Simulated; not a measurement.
# Bands by layer and vacuum level of monolayer H-MoTe2, part 2 of 4

Wanted: the bands by layer, the work function or ionisation potential, and valence spectra of monolayer H-MoTe2.

Measurements to set the runs against:
- Band energy, valence band maximum at K minus valence band top at Gamma: 0.615 eV (ARPES (He I, 21.2 eV); pristine exfoliated monolayer, measured at 30-40 K). “Direct Measurement of the Electronic Structure and band gap nature of atomic-layer-thick 2H-MoTe2”, 2020, arxiv:2001.05894.
- Spin–orbit splitting, valence band spin splitting at K: 212 meV (ARPES, Gaussian fit of EDC; pristine exfoliated monolayer, measured at 30-40 K). “Direct Measurement of the Electronic Structure and band gap nature of atomic-layer-thick 2H-MoTe2”, 2020, arxiv:2001.05894.

DFT, PBE, plane-wave PAW, default files, scalar-relativistic (the session's first sound run).

So far, gap on the k-mesh (eV): step 2 (the crystal that the slab is cut from) 0.760.

### Step 4. Layer-resolved bands, DOS and potential

The main run: bands along the zone's path, the projected DOS and the planar potential.

Input file input.yaml:

```yaml
crystal:
  lattice:
    - [3.5182000002, 0.0, 0.0]
    - [-1.7591000001, 3.0468505758, 0.0]
    - [0.0, 0.0, 18.6051888]
  atoms:
    - { symbol: Te, position: [0.6666666667, 0.3333333333, 0.5973985551] }
    - { symbol: Mo, position: [0.3333333333, 0.6666666667, 0.5] }
    - { symbol: Te, position: [0.6666666667, 0.3333333333, 0.4026014449] }
kpoints:
  mp_grid: { grid: [12, 12, 1] }
scf:
  occupations: { method: fermi_dirac, width: 0.02 }
  n_extra_bands: 8
hamiltonian:
  xc: pbe
  pseudopotentials: { kind: paw }
output:
  forces: true
  write_potential: true
  volumetric_format: []
  efg: { contact_densities: true }
  dos:
    projected: true
    de: 0.05
    e_range: [-30, 12]
    method: { smearing: { sigma: 0.12, scheme: gaussian } }
  eigenstates:
    kpoints:
      - [0.33333333, 0.33333333, 0.0]
      - [0.31666667, 0.31666667, 0.0]
      - [0.3, 0.3, 0.0]
      - [0.28333333, 0.28333333, 0.0]
      - [0.26666667, 0.26666667, 0.0]
      - [0.25, 0.25, 0.0]
      # [... 40 more points ...]
      - [0.36666667, 0.26666667, 0.0]
      - [0.35, 0.3, 0.0]
    e_range: [-8.0, 6.0]
    unfold:
      supercell_matrix: [[1, 0, 0], [0, 1, 0], [0, 0, 1]]
      layers:
        axis: 3
        edges: [0.18812, 0.427335, 0.451557, 0.548443, 0.572665, 0.81188]
```

Started as:

```console
$ dft run input.yaml --threads 2 --pin off --max-ram 4096MiB --backend cpu --events-out ev --progress --plain --runs-dir out
```

Numbers of over 12 decimals in the logs are rounded to 6 here.

What it wrote:

```text
[...]
Crystal: 3 atoms, lattice volume = 199.437 Å³
Basis set: ecut = 420 eV, 3873 PW (Γ), exchange–correlation on 48×48×250 points (8 copies of the dense FFT grid, shifted against one another)
Bands: 31, of which v1, the nominal top of the filled ones, is band 23 counted from 1 (22 counted from 0)
Symmetry: 12 space group operations
[...]
k-points: 19 of 144 (time reversal used)
[...]
SCF iter   1: F=—  HF=-18916.713582 eV  |F-HF|=—  |Δ(HF+E_count)|=         —  Δρ=3.00e-3  dr2=6.58e-3  ethr=1.77e-3  ⟨swp⟩=10.1  Hψ=3138  notcnv=0
[...]
SCF iter   7: F=-18916.720590 eV  HF=-18916.720590 eV  |F-HF|=9.88e-9  |Δ(HF+E_count)|=   7.20e-7  Δρ=2.32e-6  dr2=1.30e-8  ethr=2.17e-10  ⟨swp⟩=18.5  Hψ=4694  notcnv=0
SCF 1 converged in 7 iterations: F = -18916.720590 eV  dr2 = 1.30e-8
[...]
SCF converged after 7 iterations
Free energy (F): -18916.720590 eV
[...]
Internal energy: -18916.720590 eV  (E = F + TS)
E sigma→0 (E₀):  -18916.720590 eV
Fermi energy:    2.186206 eV
[...]
--- Forces (eV/Å), atoms counted from 1 ---
  atom   1  Te    -0.00000000     0.00000000     0.13054905
  atom   2  Mo     0.00000000    -0.00000000     0.00000000
  atom   3  Te     0.00000000     0.00000000    -0.13054905
  max |Σ_I F_I| component: 1.85e-17 eV/Å
[...]
atom   1  Te V_zz =   -20.770553   η = 0.0000   by run symmetry: allowed
            electrostatic potential = -8639.702862 V   contact ρ = 1468737.258431 e/Å³
  atom   2  Mo V_zz =    -6.312449   η = 0.0000   by run symmetry: allowed
            electrostatic potential = -6342.098524 V   contact ρ = 595242.447947 e/Å³
  atom   3  Te V_zz =   -20.770553   η = 0.0000   by run symmetry: allowed
            electrostatic potential = -8639.702862 V   contact ρ = 1468737.258431 e/Å³
--- Band table (eV; the first three rows and the last of 19) ---
  k-point 0: bands = [... 19 lower, -0.0070, 0.7693, 0.7693, 1.0708, 4.7634, 4.7634, 5.0389, 5.0389, ... 4 higher]
  k-point 1: bands = [... 19 lower, 0.0736, 0.6404, 0.8380, 1.0677, 4.3573, 4.4640, 4.8267, 4.8428, ... 4 higher]
  k-point 2: bands = [... 19 lower, 0.3019, 0.3236, 0.7712, 1.0016, 3.5872, 3.8295, 4.3392, 5.0143, ... 4 higher]
  k-point 18: bands = [... 19 lower, -1.3884, -1.3182, -0.1679, 1.6088, 2.7637, 3.4494, 4.1865, 5.7321, ... 4 higher]
```

Wall time 16 s (2 threads of Arm Neoverse V2, shared host); peak memory 0.54 GiB; 32 s of CPU time.

Numbers from this step:

- free energy: -18916.7206 eV
- Fermi energy: 2.186 eV
- gap on the k-mesh: 1.155 eV
- ionisation potential, upper face: 4.842 eV
- upper vacuum level less the lowest empty level (Kohn–Sham affinity): 3.687 eV
- ionisation potential, lower face: 4.842 eV

A(k,E), total over k along the path and E. Zero: valence-band maximum.

Ten even steps from '_' (0.01 eV⁻¹) to '@' (4.69 eV⁻¹), each cell a mean:
```
----::____________..::--==----..__________..--------::::----
____..::--------::::::==**==::::::----------==++++----..____
________________..--##@@%%@@%%==..______::--::::::::________
--::..________..--++++..____==++==------..________..--::----
----**++++++******--__________::++====--....::::::----==----
::::--====------..______________..----==++++++====------::::
::..____......__________________________________________..::
____________________________________________________________
------::..________________________________..::--------------
______..::--++********######****++----==--------::__________
______..--------==++==------==++####**==--::....::::________
------::..::::..----++%%@@%%**--::----====--------====------
______..--..::----**==::....==**--____::----------::::..____
====++++------++==..____________====..__________..::--++++==
--==++====++++::__________________::++--::::----------==----
--::__..--::..______________________..==--..____________::--
++==--==----::--::______________..------::--::......::::--++
::----::________..::--::::::--::..______::::..::::::::====::
________________________..________________..--------::______
____________________________________________________________
____________________________________________________________
____________________________________________________________
```
Columns: k along the path (Å⁻¹) from 0 to 2.82; rows upwards: E (eV) from -7.12 to 4.31.

A(k,E), top over k along the path and E. Zero: valence-band maximum.

Values in eV⁻¹, 12 rows by 16 columns, each cell a mean:
```
0.14 0.16 0.17 0.18 0.19 0.28 0.63 0.42 0.21 0.24 0.25 0.33 0.50 0.37 0.22 0.14
0.08 0.03 0.07 0.11 0.28 0.89 0.92 1.02 0.55 0.16 0.18 0.21 0.19 0.28 0.08 0.08
0.24 0.29 0.28 0.38 0.55 0.20 0.04 0.07 0.42 0.49 0.29 0.17 0.11 0.11 0.26 0.24
0.05 0.08 0.15 0.19 0.06 0.02 0.02 0.02 0.03 0.09 0.11 0.07 0.05 0.04 0.05 0.05
0.09 0.09 0.08 0.06 0.07 0.07 0.06 0.06 0.06 0.04 0.05 0.18 0.26 0.17 0.11 0.09
0.03 0.09 0.33 0.46 0.48 0.42 0.33 0.37 0.52 0.54 0.36 0.22 0.20 0.18 0.05 0.03
0.25 0.25 0.24 0.22 0.27 0.38 0.41 0.40 0.27 0.18 0.36 0.40 0.38 0.41 0.38 0.25
0.59 0.72 0.47 0.47 0.28 0.04 0.02 0.03 0.16 0.36 0.11 0.12 0.16 0.27 0.56 0.59
0.36 0.24 0.41 0.28 0.06 0.02 0.01 0.01 0.03 0.17 0.50 0.31 0.14 0.12 0.14 0.35
0.48 0.39 0.17 0.05 0.17 0.20 0.19 0.20 0.19 0.11 0.16 0.37 0.36 0.39 0.52 0.49
0.02 0.02 0.01 0.01 0.01 0.01 0.02 0.02 0.01 0.01 0.01 0.08 0.25 0.21 0.05 0.02
0.01 0.01 0.00 0.00 0.00 0.00 0.00 0.00 0.00 0.00 0.00 0.01 0.01 0.01 0.01 0.01
```
Columns: k along the path (Å⁻¹) from 0 to 2.82; rows upwards: E (eV) from -7.12 to 4.31.

A(k,E), middle over k along the path and E. Zero: valence-band maximum.

Ten even steps from '_' (0.01 eV⁻¹) to '@' (2.54 eV⁻¹), each cell a mean:
```
----::______________________________________::::::::::::----
____..::::::::::....__..::::........::::::::--====--::..____
__________________::--==--====::..______::::::..::::________
==--..__________::----______::--::::::--..________..----====
--==####******++==::__________..==------::..::----==++++----
::--==++++==----..________________::--==**######**++++==--::
--::..__......________________________________________..::--
..________________________________________________________..
======::....______________________________......::----======
______::::--======++**##%%##**++==--====--------..__________
________......--==++++======++**##**++==--::....::..________
::::....__::::..----##@@@@@@##--::----::::::::::::::::::::::
________......::::++--......--++::____..::::::::::....______
::::::--::::::----..____________----______________..::::::::
..::::::::----..__________________..--....::::--------::....
....____......______________________..::::______________....
::......::::::::::______________..::::::....__________....::
........________..::::::::::::::..______....________........
____________________________________________........________
____________________________________________________________
____________________________________________________________
____________________________________________________________
```
Columns: k along the path (Å⁻¹) from 0 to 2.82; rows upwards: E (eV) from -7.12 to 4.31.

Peaks of A(k,E) at the labelled points: for each region the eleven nearest the zero at most, each over 6 % of that point's highest, and the highest may be left out; weight and spread sum the levels within three half widths or 0.3 eV, so near peaks share levels. Peaks of the spectral function, the first 40 of 82 rows:

```tsv
point	weight on	E (eV)	A (1/eV)	weight near the peak	rms spread of levels (eV)
K	total	-4.52	4.411	2	0.072
K	total	-4.42	4.441	2	0.072
K	total	-3.84	3.431	1	0
K	total	-2.96	5.769	2	0.035
K	total	-1.78	3.254	1	0
K	total	0	3.246	1	0
K	total	1.16	3.305	1	0
K	total	1.84	3.333	1	0
K	total	2.58	3.29	1	0
K	total	4.12	3.261	1	0
K	top	-4.42	1.295	0.557	0.072
K	top	-3.84	0.983	0.286	0
K	top	-2.98	1.805	0.622	0.034
K	top	-1.78	0.798	0.245	0
K	top	0	0.273	0.082	0
K	top	1.16	0.125	0.032	0
K	top	1.84	0.723	0.223	0
K	top	2.58	0.326	0.096	0
K	top	4.12	0.455	0.137	0
K	middle	-4.54	1.13	0.448	0.068
K	middle	-3.84	0.834	0.243	0
K	middle	-2.92	1.667	0.538	0.023
K	middle	-1.78	1.273	0.392	0
K	middle	0	2.569	0.796	0
K	middle	1.16	2.702	0.827	0
K	middle	1.84	1.74	0.512	0
K	middle	2.58	2.366	0.725	0
K	middle	4.12	1.858	0.572	0
Γ	total	-5.02	3.187	1	0
Γ	total	-1.8	4.636	3	0.095
Γ	total	-1.62	7.143	3	0.095
Γ	total	-0.84	6.821	2	0
Γ	total	-0.54	3.914	3	0.142
Γ	total	3.16	7.187	4	0.138
Γ	total	3.42	7.182	4	0.138
Γ	total	4.12	3.609	1	0
Γ	top	-5.02	0.695	0.218	0
Γ	top	-1.82	1.104	0.454	0.092
Γ	top	-0.84	0.685	0.194	0
Γ	top	-0.54	0.571	0.349	0.15
```

The DOS has structure finer than the step of the table below, so its rows give means over 0.5 eV, whole bins alone (the curve runs from -14.4 to 6.00 eV). Peaks (eV: height): total -3.30: 5.37, 1.40: 4.72, 1.80: 4.72, 3.50: 5.04; Te 5p -4.40: 2.46, -3.30: 3.26, -1.20: 2.60, 3.50: 2.71; Mo 4d -1.30: 2.25, -0.60: 2.40, 1.50: 3.23, 1.80: 3.26; Te 5s -11.50: 1.41, -10.60: 2.93, -10.40: 2.88; Mo 5s -12.00: 0.221, -3.40: 0.219, 4.30: 0.465, 4.90: 0.511.

* holds the states left over by the projection beside any projected weight of its own. The DOS by E, zero at the valence-band maximum; means over each step; values in states/eV/cell:

```tsv
E (eV)	total	Te 5p	Mo 4d	Te 5s	Mo 5s	Mo 5p*	Te 4d
-13.5	0	0	0	0	0	0	0
-13.0	0.0137	1.6e-4	6.2e-5	0.00828	0.00514	5.0e-6	3.6e-7
-12.5	0.430	0.0110	0.00285	0.267	0.149	6.1e-4	1.6e-5
-12.0	0.620	0.0306	0.00801	0.424	0.154	0.00280	4.1e-5
-11.5	1.37	0.0771	0.0433	1.12	0.127	0.0110	1.3e-4
-11.0	1.96	0.113	0.128	1.60	0.100	0.0148	2.0e-4
-10.5	3.03	0.0851	0.324	2.56	0.0449	0.0178	3.2e-4
-10.0	0.572	0.00507	0.0850	0.480	4.0e-4	0.00117	3.5e-5
-9.5	1.7e-5	0	0	1.4e-5	0	0	0
-9.0	0	0	0	0	0	0	0
-8.5	0	0	0	0	0	0	0
-8.0	0	0	0	0	0	0	0
-7.5	0	0	0	0	0	0	0
-7.0	0	0	0	0	0	0	0
-6.5	0	0	0	0	0	0	0
-6.0	3.0e-4	2.2e-4	3.7e-5	5.0e-6	3.1e-5	3.5e-6	6.1e-8
-5.5	0.354	0.260	0.0482	0.00755	0.0343	0.00442	9.7e-5
-5.0	1.32	0.910	0.241	0.0433	0.108	0.0176	5.8e-4
-4.5	3.14	2.13	0.774	0.0802	0.105	0.0422	0.00139
-4.0	1.39	0.940	0.391	0.0291	0.0131	0.0201	5.9e-4
-3.5	2.75	1.71	0.678	0.190	0.117	0.0479	0.00120
-3.0	2.83	1.80	0.794	0.127	0.0611	0.0472	0.00132
-2.5	2.55	1.35	1.11	0.0393	0.0134	0.0297	0.00151
-2.0	2.52	1.38	1.04	0.0461	0.0182	0.0437	0.00144
-1.5	3.82	2.11	1.52	0.108	0.0135	0.0602	0.00145
-1.0	3.14	1.64	1.36	0.0401	0.0214	0.0783	0.00150
-0.5	3.24	1.24	1.89	0.0273	0.0199	0.0635	0.00120
0.0	0.938	0.315	0.589	0.00163	0.0130	0.0189	1.8e-4
0.5	6.2e-4	9.2e-5	5.2e-4	0	9.7e-7	1.1e-5	8.6e-8
1.0	0.433	0.116	0.289	0.00405	0.0115	0.0121	1.4e-4
1.5	3.91	1.04	2.67	0.0365	0.0601	0.107	0.00107
2.0	4.09	1.41	2.35	0.112	0.0550	0.166	0.00181
2.5	2.15	0.963	0.982	0.0789	0.00790	0.117	0.00103
3.0	1.38	0.791	0.467	0.0406	0.00324	0.0817	4.8e-4
3.5	3.35	1.83	1.25	0.0991	6.1e-4	0.170	0.00110
4.0	1.01	0.330	0.311	0.0484	0.131	0.193	2.8e-4
4.5	1.24	0.0735	0.0404	0.0163	0.280	0.830	3.3e-4
5.0	1.82	0.102	0.0464	0.0165	0.316	1.34	3.8e-4
5.5	1.80	0.0653	0.0339	0.0238	0.173	1.50	1.8e-4
```

This run's widths, added to any smearing of the DOS itself: Gaussian 0.6 eV, Lorentzian 0.1 eV plus 0.03 an eV of depth. Intensity against binding energy, zero at the valence-band maximum; values in % of the maximum within 13 eV:

```tsv
binding energy (eV)	21.2 eV	60 eV	150 eV	1486.7 eV	9251.7 eV
-1.0	1.65	1.68	1.69	1.62	0.843
-0.5	5.42	5.45	5.38	4.81	2.01
0.0	41.5	41.5	40.6	35.4	13.3
0.5	96.3	96.3	94.5	84.5	34.1
1.0	97.4	97.2	96.6	93.4	45.6
1.5	96.2	96.0	96.7	97.7	53.1
2.0	76.4	76.4	76.6	77.3	41.6
2.5	72.1	72.1	72.5	74.0	40.7
3.0	66.7	67.3	69.9	77.5	51.1
3.5	52.5	53.5	56.6	64.7	45.9
4.0	41.7	41.6	43.3	49.9	33.8
4.5	52.4	52.1	54.4	63.9	44.0
5.0	28.6	28.6	30.4	37.0	27.2
5.5	9.78	9.85	10.6	13.3	10.3
6.0	2.68	2.82	3.11	3.73	3.00
6.5	1.28	1.47	1.69	1.95	1.73
7.0	0.874	1.12	1.36	1.54	1.55
7.5	0.687	1.01	1.32	1.47	1.67
8.0	0.607	1.06	1.49	1.64	2.06
8.5	0.618	1.32	1.96	2.15	2.92
9.0	0.796	2.04	3.17	3.45	4.95
9.5	1.69	4.84	7.70	8.32	12.3
10.0	6.15	18.2	29.1	31.4	46.7
10.5	11.1	36.0	58.8	64.0	96.8
11.0	7.19	30.5	51.1	56.7	87.5
11.5	-	19.6	33.9	38.2	60.2
12.0	-	10.8	19.2	21.7	34.7
12.5	-	5.72	10.2	11.5	18.4
13.0	-	2.38	4.17	4.69	7.42
13.5	-	1.09	1.84	2.06	3.18
14.0	-	0.685	1.13	1.26	1.90
```

Maxima picked by a test of local sharpness, so broad peaks and shoulders can be missing; peaks within 0.45 eV of a curve's cut are left out. Valence peaks, by row:

```tsv
photon energy (eV)	binding energy (eV)	height (% of the maximum within 13 eV)	main shell	its share (%)
21.2	10.52	11.07	Mo 4d	86.63
21.2	4.423	53.32	Mo 4d	56.78
21.2	1.273	99.95	Mo 4d	73.38
21.2	0.6726	100	Mo 4d	80.96
60	10.62	36.62	Te 5s	70.09
60	4.423	52.97	Mo 4d	57.71
60	1.273	99.69	Mo 4d	74.29
60	0.6726	100	Mo 4d	81.75
150	10.62	60.19	Te 5s	82.16
150	4.423	55.21	Mo 4d	52.67
150	1.323	100	Mo 4d	70.11
150	0.6726	98.39	Mo 4d	79.03
1487	10.62	65.78	Te 5s	86.47
1487	4.423	64.44	Te 5p	63.24
1487	3.123	77.97	Te 5p	57.36
1487	1.373	100	Mo 4d	48.66
9252	10.62	100	Te 5s	96.79
9252	4.473	44.17	Te 5p	83.61
9252	3.223	53.44	Te 5p	75.28
9252	1.423	53.55	Te 5p	81.01
```

From the valence-band maximum. Table of planar mean, electrostatic potential by z:

z (Å), planar mean, electrostatic potential (eV) and a bar from the least value:
```
      0.0        4.8 ##############################
      0.5        4.8 ##############################
      1.0        4.8 ##############################
      1.5        4.8 ##############################
      2.0        4.8 ##############################
      2.5        4.8 ##############################
      3.0        4.8 ##############################
      3.5        4.8 ##############################
      4.0        4.8 ##############################
      4.5        4.8 ##############################
      5.0        4.8 ##############################
      5.5        4.6 ##############################
      6.0        3.8 ############################
      6.5        0.4 #######################
      7.0       -3.1 #################
      7.5        0.2 ######################
      8.0       -4.0 ###############
      8.5       -5.0 ##############
      9.0      -12.0 ##
      9.5      -13.3 
     10.0       -6.0 ############
     10.5       -4.5 ##############
     11.0       -0.1 ######################
     11.5       -2.3 ##################
     12.0       -0.9 #####################
     12.5        3.4 ############################
     13.0        4.5 #############################
     13.5        4.8 ##############################
     14.0        4.8 ##############################
     14.5        4.8 ##############################
     15.0        4.8 ##############################
     15.5        4.8 ##############################
     16.0        4.8 ##############################
     16.5        4.8 ##############################
     17.0        4.8 ##############################
     17.5        4.8 ##############################
     18.0        4.8 ##############################
```

(Part 2 of 4 ends here.)

[Logs are printed without paths, hosts, clocks, repeated set-up lines and the standing remarks that a program may print on its own settings, such as how far it seeks lower states.]

[Hosts, paths, dates, database ids (printed as entryN), source tags and the programs' standing remarks are cut or masked in the printed files.]

[Maps of the electrostatic potential energy from the program leave out the sawtooth potential of an applied field or a dipole correction, so their vacuum need not be flat; work functions include it.]
